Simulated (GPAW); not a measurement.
**WI2O2: plasmons and their dispersion**

What would EELS show for WI2O2 at finite q? The cell given below was relaxed beforehand with the unnamed code.

Method: DFT, PBE, plane-wave PAW (GPAW data sets), scalar-relativistic, RPA, finite momentum transfer, in GPAW 26.7.0.

### Step 1. The starting structure

The cell holds 5 atoms: 1 W, 2 I and 2 O. Its edges and angles: a = 3.820 Å, b = 3.821 Å, c = 21.345 Å, α = 90.0°, β = 90.0°, γ = 90.0°. It derives from WI2O2. One layer cut from layered WI2O2. Vacuum lies along c.

### Step 2. Ground state

First the ground state: is it a metal or has it a gap?

This step: DFT, PBE, plane-wave PAW (GPAW data sets), scalar-relativistic, ground state (GPAW 26.7.0).

Contents of gs.py:

```python
from ase import Atoms
from ase.dft.bandgap import bandgap
from gpaw import GPAW, PW, FermiDirac

atoms = Atoms(['W', 'I', 'I', 'O', 'O'],
              cell=[[3.82047458, 0.00000000, 0.00000000],
                    [0.00000000, 3.82053830, 0.00000000],
                    [0.00000000, 0.00000000, 21.34500075]],
              scaled_positions=[[1.00000000, 0.00000000, 0.50000000],
                                [0.00000000, 0.00000000, 0.62754709],
                                [0.00000000, 1.00000000, 0.37245291],
                                [0.50000000, 0.00000000, 0.50000000],
                                [1.00000000, 0.50000000, 0.50000000]],
              pbc=[True, True, False])
atoms.calc = GPAW(mode=PW(500), xc='PBE', kpts={'size': (6, 6, 1), 'gamma': True},
                  occupations=FermiDirac(0.05), maxiter=150, txt='gs.txt')
print('energy (eV)', atoms.get_potential_energy())
print('Fermi level (eV)', atoms.calc.get_fermi_level())
print('valence electrons', atoms.calc.get_number_of_electrons())
print('gap (eV)', bandgap(atoms.calc, output=None)[0])
print('direct gap (eV)', bandgap(atoms.calc, direct=True, output=None)[0])
atoms.calc.write('gs.gpw')
```

The run is started by

```bash
> OMP_NUM_THREADS=1 python gs.py
```

Numbers of over 12 decimals in the logs are rounded to 6 here.

Output:

```text
__  _  _
 | _ |_)|_||  |
 |__||  | ||/\| - 26.7.0

Versions:
  Python: 3.12.14
  ASE:    3.29.0
  Numpy:  2.5.5
  Scipy:  1.18.1
  Libxc:  7.0.0

Input parameters:
  mode=PW(ecut=500.0),
  kpts=MonkhorstPack(size=(6, 6, 1), gamma=True),
  maxiter=150,
  occupations=Occupations(name='fermi-dirac', width=0.05, fixmagmom=False),
  xc=XC(name='PBE')

Diagonalizing LCAO Hamiltonian
Converting LCAO to pw mode
   .--------.
[...]
|          0 |       -77.224 |     2.000 |
|        ... |               |           |
|         13 |        -4.281 |     2.000 |
|         14 |        -4.281 |     2.000 |
[...]
|         26 |         3.235 |     0.000 |
|         27 |         3.843 |     0.000 |

No gap
No difference between direct/indirect transitions
vacuum-level: 3.679  # V

--- standard output ---
energy (eV) -30.391786
Fermi level (eV) -1.544732
valence electrons 40.0
gap (eV) 0.0
direct gap (eV) 0.0
[key lines of the parts left out:]
Converged in 15 steps
Free energy:     -30.395266
dipole moment: (-62.526432, -62.527471, 0.000213)  # |e|*Ang
```

Wall time 63 s (1 thread of Arm Neoverse V2, shared host); peak memory 0.3 GiB.

Read-outs, printed or worked out from the files:

- energy: -30.39 eV
- Fermi energy: -1.545 eV
- electrons: 40

There are states at the Fermi level within the smearing, so the occupations stay smeared.

### Step 3. Bands for the response

The response needs many more empty bands than the density does.

This step: DFT, PBE, plane-wave PAW (GPAW data sets), scalar-relativistic, bands at fixed density (GPAW 26.7.0).

Contents of nscf.py:

```python
from ase.dft.bandgap import bandgap
from gpaw import GPAW, FermiDirac

calc = GPAW('gs.gpw').fixed_density(kpts={'size': (14, 14, 1), 'gamma': True}, nbands=50, convergence={'bands': 44},
                                    occupations=FermiDirac(0.05), txt='nscf.txt')
print('gap (eV)', bandgap(calc, output=None)[0])
print('direct gap (eV)', bandgap(calc, direct=True, output=None)[0])
calc.write('full.gpw', mode='all')
```

The run is started by

```bash
> OMP_NUM_THREADS=1 python nscf.py
```

Output:

```text
Diagonalizing LCAO Hamiltonian
Converting LCAO to pw mode
convergence criteria:
- Maximum integral of absolute [eigenst]ate change: 4e-08 eV^2 / valence electron
maximum number of iterations: 150

SCF iterations
|iter     |      energy | eigst |  dens |
|iter:   1||             | +2.97 |       |
|iter:   2||             | +1.52 |       |
|iter:   3||             | +0.55 |       |
[...]
|iter:  12||             | -6.23 |       |
|iter:  13||             | -6.82 |       |
|iter:  14||             | -7.42c|       |
SCF steps: 14
  __  _  _
 | _ |_)|_||  |
 |__||  | ||/\| - 26.7.0

Versions:
  Python: 3.12.14
  ASE:    3.29.0
  Numpy:  2.5.5
  Scipy:  1.18.1
  Libxc:  7.0.0

Input parameters:
  mode=PW(ecut=500.0),
  convergence={'bands': 44},
  gpts=array([ 20,  20, 112]),
  kpts=MonkhorstPack(size=(14, 14, 1), gamma=True),
  maxiter=150,
  nbands=50,
  occupations=Occupations(name='fermi-dirac', width=0.05, fixmagmom=False),
  parallel={},
  xc=XC(name='PBE')

--- standard output ---
gap (eV) 0.0
direct gap (eV) 0.0
```

It took 6.2 min on 1 thread; peak memory 0.78 GiB.

### Step 4. Loss at finite momentum

The inverse dielectric function at finite momentum is what electrons and inelastic X-rays measure.

This step: DFT, PBE, plane-wave PAW (GPAW data sets), scalar-relativistic, RPA, finite momentum transfer (GPAW 26.7.0).

Contents of eels.py:

```python
import numpy as np
from gpaw.response.df import DielectricFunction

df = DielectricFunction('full.gpw', frequencies={'type': 'nonlinear', 'domega0': 0.03, 'omega2': 8},
                        ecut=30,
                        eta=0.05,
                        nbands=44,
                        truncation='2D',
                        txt='df.txt')
for i, q_c in enumerate([[0.0714285714, 0.0000000000, 0.0000000000], [0.2857142857, 0.0000000000, 0.0000000000], [0.5000000000, 0.0000000000, 0.0000000000]]):
    df.get_eels_spectrum(xc='RPA', q_c=np.array(q_c), filename=f'eels_{i}.csv')
```

The run is started by

```bash
> OMP_NUM_THREADS=1 python eels.py
```

Output:

```text
Using integrator: PointIntegrator
NonLinearFrequencyDescriptor(from 0.000 to 89.957 eV, 531 points)
Nonperiodic BCs:  [False False  True]
Using integrator: PointIntegrator
NonLinearFrequencyDescriptor(from 0.000 to 89.957 eV, 531 points)
Nonperiodic BCs:  [False False  True]
Using integrator: PointIntegrator

Calculating chi0 body with:
    Ground state adapter containing:
    Number of spins: 1
    Number of kpoints: 196
    Number of irreducible kpoints: 64
    Number of completely occupied states: 18
    Number of partially occupied states: 23

    Linear response parametrization:
    q_c: [0.0714285714, 0.0, 0.0]
    Number of frequency points: 531
    Planewave cutoff: 30.0
    Number of bands: 44
    Number of planewaves: 119
    Broadening (eta): 0.05

Integrating chi0 body.

Symmetries of q_c:
    Direct symmetries (Uq -> q): 4
    Indirect symmetries (TUq -> q): 0
In total 4 allowed symmetries.

112 groups of equivalent kpoints. 42.857143% reduction.

Integral kind: spectral function
```

The job ended after 1.8 min (1 thread; peak memory 0.66 GiB).

Read-outs, printed or worked out from the files:

```
centre of weight of the strongest loss peak in the window : 2.974 eV
```

The loss function −Im 1/ε(q,E) has structure finer than the step of the table below, so its rows give means over 0.2 eV, whole bins alone (the curve runs from 0 to 7.15 eV). Peaks (eV: height): q = 0.12 Å⁻¹ 0.75: 0.635, 2.90: 1.43, 3.26: 1.15, 5.56: 0.515; q = 0.47 Å⁻¹ 3.47: 0.313, 3.72: 0.323, 5.27: 0.163, 5.87: 0.201, 6.39: 0.197; q = 0.82 Å⁻¹ 3.47: 0.512, 4.84: 0.118, 6.93: 0.180.

The momentum lies along (1.00, 0.00, 0.00); shown as far as the bands summed reach, 7 eV; for a sheet the height is as the program scales it. Table of loss function −Im 1/ε(q,E) by energy loss; means over each step:

```tsv
energy loss (eV)	q = 0.12 Å⁻¹	q = 0.47 Å⁻¹	q = 0.82 Å⁻¹
0.2	0.0662	0.0149	0.00969
0.4	0.0370	0.00533	0.0102
0.6	0.144	0.00230	0.00197
0.8	0.339	0.00252	8.7e-4
1.0	0.0454	0.00425	0.00105
1.2	0.0221	0.00997	0.00112
1.4	0.0193	0.00637	0.00162
1.6	0.0353	0.0122	0.00201
1.8	0.0968	0.0364	0.00366
2.0	0.123	0.0285	0.00458
2.2	0.313	0.0341	0.00809
2.4	0.567	0.0569	0.0213
2.6	0.657	0.0819	0.0293
2.8	1.10	0.0769	0.0328
3.0	1.06	0.0916	0.0353
3.2	0.934	0.176	0.0478
3.4	0.752	0.276	0.252
3.6	0.588	0.282	0.235
3.8	0.549	0.306	0.104
4.0	0.472	0.230	0.0547
4.2	0.336	0.139	0.0465
4.4	0.385	0.122	0.0793
4.6	0.345	0.0895	0.0886
4.8	0.358	0.0965	0.102
5.0	0.309	0.0934	0.0600
5.2	0.414	0.126	0.0638
5.4	0.462	0.125	0.0645
5.6	0.497	0.128	0.0483
5.8	0.491	0.185	0.0567
6.0	0.401	0.155	0.0448
6.2	0.365	0.131	0.0604
6.4	0.320	0.181	0.0774
6.6	0.262	0.165	0.113
6.8	0.218	0.157	0.167
7.0	0.275	0.135	0.158
```

### Step 5. Outcome

| Item | Value |
| --- | --- |
| centre of weight of the strongest loss peak in the window (loss at finite momentum, q = 0.12 per Å) | 2.97 eV |

In words: At q = 0.12 Å⁻¹ the loss function has distinct maxima near 0.8 eV, 2.4 eV, 2.9 eV and 3.2 eV. Loss at finite momentum: the centre of weight of the main loss peak, taken over the points above half height, moves from 3.0 eV at q = 0.12 Å⁻¹ to 3.5 eV at 0.82 Å⁻¹. Heights and fine structure depend on the k-mesh and the broadening typed. Spin-orbit coupling is left out although heavy atoms are present. The run has no spin polarisation; a magnetic or correlated state could open a gap and remove the low-energy features. The window ends at 7 eV, and stronger loss can lie above it. 

[Machine, clock and banner lines and Python warnings are left out of the logs.]

[Logs are printed without paths, hosts, clocks, repeated set-up lines and the standing remarks that a program may print on its own settings, such as how far it seeks lower states.]

[Hosts, paths, dates, database ids (printed as entryN), source tags and the programs' standing remarks are cut or masked in the printed files.]
